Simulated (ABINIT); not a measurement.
Related calculations, starting from BAs (P6_3mc).

Symmetry: P6_3mc, No. 186, hexagonal system. Conventional cell: a = 3.391 Å, b = 3.391 Å, c = 5.610 Å, α = 90.00°, β = 90.00°, γ = 120.00°. B has 4 As at 2.08 to 2.10 Å nearest. As has 4 B at 2.08 to 2.10 Å nearest. Farther neighbours are not listed.

```
B As
1.0
     3.39093    0.00000    0.00000
    -1.69547    2.93663    0.00000
     0.00000    0.00000    5.60955
B As
2 2
Direct
  0.33333 0.66667 0.37468
  0.66667 0.33333 0.87468
  0.33333 0.66667 0.00032
  0.66667 0.33333 0.50032
```

The cell and positions are those that the Materials Project relaxed with its own functionals (PBE, PBE+U or r2SCAN), kept fixed. This is not the form that BAs usually takes at ambient conditions.

G0W0 on LDA (3×3×2 mesh, Godby-Needs plasmon pole), bands and screening cutoff raised together. Program: ABINIT 10.8.3.

| run | 1000 / bands | G0W0 gap (eV) |
| --- | --- | --- |
| 685 bands, screening to 375.5 eV | 1.46 | 2.085 |
| 480 bands, screening to 292.8 eV | 2.083 | 2.060 |
| 332 bands, screening to 225.3 eV | 3.012 | 2.024 |
| 156 bands, screening to 127.6 eV | 6.41 | 1.892 |
| 108 bands, screening to 93.9 eV | 9.259 | 1.777 |

**Question.** Fit the values against 1000 / bands by a straight line and predict the withheld run, 224 bands, screening to 169 eV (1000 / bands = 4.464). How good is the prediction?

Least squares: the means are x = 4.445 and y = 1.968 eV; Σ(x − x̄)(y − ȳ) = -1.716 and Σ(x − x̄)² = 43.58, so the slope is -0.03937.

G0W0: 2.143 −0.0394 x eV, with an r.m.s. residual of 0.001 eV. It predicts 1.967 eV; the run gave 1.967 eV, a miss of +0.000 eV, 0 % of the range of the series. The prediction is good.

The intercept estimates the gap at the basis limit on this mesh.

Limits: not at the basis limit; no spin-orbit coupling; coarse k mesh.

Measured cost of this study's runs, whether or not they are used above (ABINIT, LDA, BAs, 4 atoms, cutoff 44 Ha), all on 8 MPI ranks of AMD EPYC 9B45 (Zen 5), shared host:

| run | k-mesh | bands | screening cutoff | frequencies | wall time |
| --- | --- | --- | --- | --- | --- |
| SCF | 6×6×4 | – | – | – | 12 s |
| states at fixed density | 3×3×2 | 693 | – | – | 41 s |
| screening | 3×3×2 | 108 | 3.5 Ha | plasmon pole | 7.5 s |
| G0W0 self-energy | 3×3×2 | 108 | 3.5 Ha | plasmon pole | 3.2 s |
| screening | 3×3×2 | 156 | 4.7 Ha | plasmon pole | 11 s |
| G0W0 self-energy | 3×3×2 | 156 | 4.7 Ha | plasmon pole | 4.9 s |
| screening | 3×3×2 | 224 | 6.2 Ha | plasmon pole | 16 s |
| G0W0 self-energy | 3×3×2 | 224 | 6.2 Ha | plasmon pole | 10 s |
| screening | 3×3×2 | 332 | 8.3 Ha | plasmon pole | 23 s |
| G0W0 self-energy | 3×3×2 | 332 | 8.3 Ha | plasmon pole | 25 s |
| screening | 3×3×2 | 480 | 10.8 Ha | plasmon pole | 46 s |
| G0W0 self-energy | 3×3×2 | 480 | 10.8 Ha | plasmon pole | 79 s |
| screening | 3×3×2 | 685 | 13.8 Ha | plasmon pole | 2.5 min |
| G0W0 self-energy | 3×3×2 | 685 | 13.8 Ha | plasmon pole | 4.1 min |

Each time is that of one step. Some steps read the files of earlier runs, which need not all be listed here.

[Paths, hosts, dates, memory and timing lines, banners, echoed tables and standing remarks are left out of the program output.]

[Logs are printed without paths, hosts, clocks, repeated set-up lines and the standing remarks that a program may print on its own settings, such as how far it seeks lower states.]

[Runs of the session that timed out or met a known fault of the program may be left out.]

[Hosts, paths, dates, database ids (printed as entryN), source tags and the programs' standing remarks are cut or masked in the printed files.]

[G0W0 gaps are taken among the corrected bands and points alone; a level outside them can change the order at an edge.]

[Where the unnamed code stands beside ABINIT at settings called matched, ABINIT's density can come from a denser mesh and the files from another edition; pairs whose starting gaps differed by over 0.03 eV were left out, so agreement reads better than it is.]
